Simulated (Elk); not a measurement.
# KCl (Sylvite): optical spectra by all-electron TDDFT kernels and BSE, part 2 of 2

Can a cheap TDDFT kernel stand in for the Bethe-Salpeter equation in KCl (Sylvite)?

Elk 11.2.3 (patched build); PBE with a scissors shift, linear response and BSE, all-electron APW+lo. Known limits of the many-body steps: not at the basis limit; bindings not settled in the k mesh.

So far. Step 8 (Adiabatic LDA kernel): ε(0) = 1.97, tallest peak 2.83 at 14.09 eV. Step 10 (BSE): ε(0) = 1.71, tallest peak 4.66 at 6.97 eV; lowest state 6.938 eV.

## 11. BSE, triplet (no exchange term)

Level of this step: Bethe-Salpeter equation on PBE with a scissors shift, all-electron APW+lo (Elk).

File elk.in:

```
tasks
  185
  186
  187

xctype
  20

rgkmax
  7.0

gmaxvr
  14.0

lmaxo
  7

lorbcnd
  .true.

tshift
  .false.

ngridk
  4 4 4

vkloff
  0.05 0.15 0.25

nempty
  10

swidth
  0.00551

scissor
  0.11533

gmaxrf
  2.5

wplot
  346 100 0
  0.0 0.6376

optcomp
  1 1
  2 2
  3 3

nvbse
  3

ncbse
  3

hxbse
  .false.

sppath
  './'

avec
  -0.0000000000 5.9459665594 5.9459665594
  5.9459665594 0.0000000000 5.9459665594
  5.9459665594 5.9459665594 -0.0000000000

atoms
  2
  'K.in'
  1
  0.0000000000 0.0000000000 0.0000000000
  'Cl.in'
  1
  0.5000000000 0.5000000000 0.5000000000
```

The run is started by

```bash
$ OMP_NUM_THREADS=8 elk > log
```

Numbers of over 12 decimals in the logs are rounded to 6 here.

The log of the run:

```text
┌─────────────────────────────────┐
│ Elk code version 11.2.3 started │
└─────────────────────────────────┘

Info(readinput): the functional depends on the density's gradient
 muffin-tin radial points multiplied by    2.00000
 (not where nrmtscf is given)

┌────────────────────┐
│ Current task : 185 │
└────────────────────┘

Info(writehmlbse): setting up BSE Hamiltonian matrix
Info(hmldbse): 1 of 64 k-points
Info(hmldbse): 2 of 64 k-points
[... further progress lines ...]

Info(writehmlbse): BSE Hamiltonian matrix written to HMLBSE.OUT

┌────────────────────┐
│ Current task : 186 │
└────────────────────┘
Info(writeevbse): diagonalising the BSE Hamiltonian matrix

Info(writeevbse):
 BSE eigenvectors and eigenvalues written to EVBSE.OUT
 BSE eigenvalues written to EIGVAL_BSE.OUT

┌────────────────────┐
│ Current task : 187 │
└────────────────────┘

Info(dielectric_bse):
 dielectric tensor written to EPSILON_BSE_ij.OUT
 for components
  i = 1, j = 1
  i = 2, j = 2
  i = 3, j = 3

┌──────────────────┐
│ Elk code stopped │
└──────────────────┘
```

Wall time 14 s (8 threads of AMD EPYC 9R45, shared host); peak memory 0.15 GiB.

The lowest triplet lies at 6.835 eV; without spin-orbit coupling triplets are dark, so no spectrum is read.

## 12. BSE, no direct term

Edit elk.in of step 11 so:

```diff
@@ -56,3 +56,3 @@
 
-hxbse
+hdbse
   .false.
```

The run is started by

```bash
$ OMP_NUM_THREADS=8 elk > log
```

The log of the run:

```text
┌─────────────────────────────────┐
│ Elk code version 11.2.3 started │
└─────────────────────────────────┘

Info(readinput): the functional depends on the density's gradient
 muffin-tin radial points multiplied by    2.00000
 (not where nrmtscf is given)

┌────────────────────┐
│ Current task : 185 │
└────────────────────┘

Info(writehmlbse): setting up BSE Hamiltonian matrix
Info(hmlxbse): 1 of 64 k-points
Info(hmlxbse): 2 of 64 k-points
[... further progress lines ...]

Info(writehmlbse): BSE Hamiltonian matrix written to HMLBSE.OUT

┌────────────────────┐
│ Current task : 186 │
└────────────────────┘
Info(writeevbse): diagonalising the BSE Hamiltonian matrix

Info(writeevbse):
 BSE eigenvectors and eigenvalues written to EVBSE.OUT
 BSE eigenvalues written to EIGVAL_BSE.OUT

┌────────────────────┐
│ Current task : 187 │
└────────────────────┘

Info(dielectric_bse):
 dielectric tensor written to EPSILON_BSE_ij.OUT
 for components
  i = 1, j = 1
  i = 2, j = 2
  i = 3, j = 3

┌──────────────────┐
│ Elk code stopped │
└──────────────────┘
```

It took 9.9 s on 8 threads; peak memory 0.15 GiB; 33 s of CPU time.

ε(0) = 1.52, tallest peak 2.82 at 11.88 eV; lowest state 8.440 eV.

## 13. BSE, fewer transitions

Edit elk.in of step 12 so:

```diff
@@ -51,9 +51,6 @@
 nvbse
-  3
+  2
 
 ncbse
-  3
-
-hdbse
-  .false.
+  2
```

The run is started by

```bash
$ OMP_NUM_THREADS=8 elk > log
```

The log of the run:

```text
┌─────────────────────────────────┐
│ Elk code version 11.2.3 started │
└─────────────────────────────────┘

Info(readinput): the functional depends on the density's gradient
 muffin-tin radial points multiplied by    2.00000
 (not where nrmtscf is given)

┌────────────────────┐
│ Current task : 185 │
└────────────────────┘

Info(writehmlbse): setting up BSE Hamiltonian matrix
Info(hmlxbse): 1 of 64 k-points
Info(hmlxbse): 2 of 64 k-points
[... further progress lines ...]

Info(writehmlbse): BSE Hamiltonian matrix written to HMLBSE.OUT

┌────────────────────┐
│ Current task : 186 │
└────────────────────┘
Info(writeevbse): diagonalising the BSE Hamiltonian matrix

Info(writeevbse):
 BSE eigenvectors and eigenvalues written to EVBSE.OUT
 BSE eigenvalues written to EIGVAL_BSE.OUT

┌────────────────────┐
│ Current task : 187 │
└────────────────────┘

Info(dielectric_bse):
 dielectric tensor written to EPSILON_BSE_ij.OUT
 for components
  i = 1, j = 1
  i = 2, j = 2
  i = 3, j = 3

┌──────────────────┐
│ Elk code stopped │
└──────────────────┘
```

Run time: 21 s. Hardware: 8 threads; peak memory 0.14 GiB.

ε(0) = 1.48, tallest peak 4.10 at 7.87 eV; lowest state 7.071 eV.

## 14. BSE, beyond Tamm-Dancoff

Edit elk.in of step 13 so:

```diff
@@ -51,6 +51,9 @@
 nvbse
-  2
+  3
 
 ncbse
-  2
+  3
+
+bsefull
+  .true.
```

The run is started by

```bash
$ OMP_NUM_THREADS=8 elk > log
```

The log of the run:

```text
┌─────────────────────────────────┐
│ Elk code version 11.2.3 started │
└─────────────────────────────────┘

Info(readinput): the functional depends on the density's gradient
 muffin-tin radial points multiplied by    2.00000
 (not where nrmtscf is given)

┌────────────────────┐
│ Current task : 185 │
└────────────────────┘

Info(writehmlbse): setting up BSE Hamiltonian matrix
Info(hmlxbse): 1 of 64 k-points
Info(hmlxbse): 2 of 64 k-points
[... further progress lines ...]

Info(writehmlbse): BSE Hamiltonian matrix written to HMLBSE.OUT

┌────────────────────┐
│ Current task : 186 │
└────────────────────┘
Info(writeevbse): diagonalising the BSE Hamiltonian matrix

Info(writeevbse):
 BSE eigenvectors and eigenvalues written to EVBSE.OUT
 BSE eigenvalues written to EIGVAL_BSE.OUT

┌────────────────────┐
│ Current task : 187 │
└────────────────────┘

Info(dielectric_bse):
 dielectric tensor written to EPSILON_BSE_ij.OUT
 for components
  i = 1, j = 1
  i = 2, j = 2
  i = 3, j = 3

┌──────────────────┐
│ Elk code stopped │
└──────────────────┘
```

The job ended after 34 s (8 threads; peak memory 0.16 GiB; 2.7 min of CPU time).

ε(0) = 1.71, tallest peak 4.66 at 6.97 eV; lowest state 6.938 eV.

## 15. BSE, more valence bands than there are

Edit elk.in of step 14 so:

```diff
@@ -51,3 +51,3 @@
 nvbse
-  3
+  200
 
@@ -55,5 +55,2 @@
   3
-
-bsefull
-  .true.
```

The run is started by

```bash
$ OMP_NUM_THREADS=8 elk > log
```

The log of the run:

```text
┌─────────────────────────────────┐
│ Elk code version 11.2.3 started │
└─────────────────────────────────┘

Info(readinput): the functional depends on the density's gradient
 muffin-tin radial points multiplied by    2.00000
 (not where nrmtscf is given)

┌────────────────────┐
│ Current task : 185 │
└────────────────────┘

Error(genidxbse): not enough valence states, reduce nvbse
```

Elapsed: 0.26 s, on 8 threads; peak memory 0.07 GiB.

The run stopped with an error after 0.26 s.

The program's words: Error(genidxbse): not enough valence states, reduce nvbse

The fault put into this input: more valence bands than there are.

## 16. The spectra together

All on the shifted 4×4×4 mesh, broadened by 0.15 eV. Times are wall times on 8 threads of AMD EPYC 9R45, shared host, good to a factor of about two. BSE times leave out the screening step.

```
                          level  ε(0)  tallest peak (eV)  height  lowest state (eV)  binding (eV)   time
          independent particles  2.12              13.54    3.77                  -             -  1.2 s
          RPA with local fields  1.90              11.08    2.42                  -             -  2.3 s
               bootstrap kernel  2.25               9.38    6.10                  -             -  2.4 s
           adiabatic LDA kernel  1.97              14.09    2.83                  -             -  2.7 s
                            BSE  1.71               6.97    4.66              6.938         1.495   24 s
BSE, triplet (no exchange term)     -                  -       -              6.835         1.598   14 s
            BSE, no direct term  1.52              11.88    2.82              8.440        -0.007  9.9 s
         BSE, fewer transitions  1.48               7.87    4.10              7.071         1.362   21 s
       BSE, beyond Tamm-Dancoff  1.71               6.97    4.66              6.938         1.495   34 s
```

## 17. Summary of results

| Property | Result |
| --- | --- |
| PBE gap | 5.21 eV |
| TB09 gap | 8.35 eV (loop not fully converged; the shift rests on it) |
| lowest exciton, BSE | 6.94 eV (not settled in the k mesh) |
| kernel nearest to BSE | bootstrap kernel |

In words: Judged by the weight under ε₂ up to 1 eV above the direct gap, bootstrap kernel comes nearest to BSE (52 % of it); the others hold 11 % (independent particles), 10 % (adiabatic LDA kernel) and 9 % (RPA with local fields). BSE puts the lowest exciton at 6.94 eV, 1.49 eV under the least direct gap on this mesh; one mesh cell's Coulomb term is 1.36 eV, so the binding is not shown settled. Local fields lower ε(0) from 2.12 to 1.90. BSE gives 1.71 from its narrow window of bands, against 1.52 without the direct term. No kernel puts its tallest peak under the direct gap; smaller peaks under it are not judged by this test. The variant «triplet (no exchange term)» moves the lowest state by −0.103 eV. The variant «no direct term» moves the lowest state by +1.502 eV. The variant «fewer transitions» moves the lowest state by +0.133 eV. The variant «beyond Tamm-Dancoff» moves the lowest state by under 1 meV. The mesh is coarse and the basis for empty states light, so peak shapes are jagged and only trends between levels carry over. The shifted mesh breaks the symmetry, so axes that should agree can differ.

[Paths, hosts, dates, memory and timing lines, banners, echoed tables and standing remarks are left out of the program output.]

[Logs are printed without paths, hosts, clocks, repeated set-up lines and the standing remarks that a program may print on its own settings, such as how far it seeks lower states.]

[Runs of the session that timed out or met a known fault of the program may be left out.]

[Hosts, paths, dates, database ids (printed as entryN), source tags and the programs' standing remarks are cut or masked in the printed files.]
